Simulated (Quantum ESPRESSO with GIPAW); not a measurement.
# AsF3: reducing one 19F shielding tensor by hand

A GIPAW calculation (PBEsol, plane-wave PAW, Quantum ESPRESSO with GIPAW in a patched development version; no macroscopic shape term) gives this shielding tensor, in ppm and Cartesian axes, for one F site of AsF3 (atom 9; bound to As; site symmetry 1):

```
    255.25       76.19       35.54
     76.24      128.27       -8.93
     31.51       -9.73       23.26
```

The cell is the Pna2_1 form of a database entry, atoms relaxed, static and at 0 K.

**Task.** Find the isotropic shielding, the principal values, span and skew, and the reduced anisotropy and asymmetry.

1. The isotropic value is a third of the trace: (255.25 + 128.27 + 23.26) / 3 = 135.6 ppm.

2. Line positions depend to first order on the symmetric part alone, (σ + σᵀ)/2. The antisymmetric part, at most 2.0 ppm here, drops out. Less the isotropic value, the symmetric part is

```
    119.66       76.22       33.52
     76.22       -7.32       -9.33
     33.52       -9.33     -112.33
```

3. For this traceless matrix D, let p = tr(D²)/6 = 6838 and q = det(D)/2 = 350543. With φ = arccos(q / p^(3/2)) / 3 = 17.23°, the eigenvalues are 2√p cos(φ + 120°·m): 158.0, -36.6 and -121.4. So σ11 = 14.2, σ22 = 99.0 and σ33 = 293.6 ppm.

4. Span Ω = σ33 − σ11 = 279.4 ppm. Skew κ = 3(σ_iso − σ22)/Ω = 0.39.

5. In the Haeberlen order, zz is the value farthest from σ_iso (293.6), yy the nearest (99.0). The reduced anisotropy is σ_zz − σ_iso = 158.0 ppm and η = (σ_yy − σ_xx)/(σ_zz − σ_iso) = 0.54.

6. From the shielding alone, a static powder pattern of a rigid site is 279.4 ppm wide, with its peak 194.5 ppm from the most shielded edge; dipolar couplings among these abundant spins would blur it.

Wall times in the study that this comes from, which may hold more runs than are used here (PBEsol, AsF3, 16 atoms, k-mesh 2×3×2, cutoff 55 Ry), all on 4 MPI ranks of Arm Neoverse V1, shared host:

| program | run | wall time |
| --- | --- | --- |
| Quantum ESPRESSO | SCF | 70 s |
| Quantum ESPRESSO's gipaw.x | NMR shieldings | 17 min |

Each time is that of one step. Some steps read the files of earlier runs, which need not all be listed here.

[Banner, clock, file and message-heading lines were taken out of the pw.x and gipaw.x logs.]

[Logs are printed without paths, hosts, clocks, repeated set-up lines and the standing remarks that a program may print on its own settings, such as how far it seeks lower states.]

[Hosts, paths, dates, database ids (printed as entryN), source tags and the programs' standing remarks are cut or masked in the printed files.]

[This study's Quantum ESPRESSO runs used a patched development version (8.0dev).]
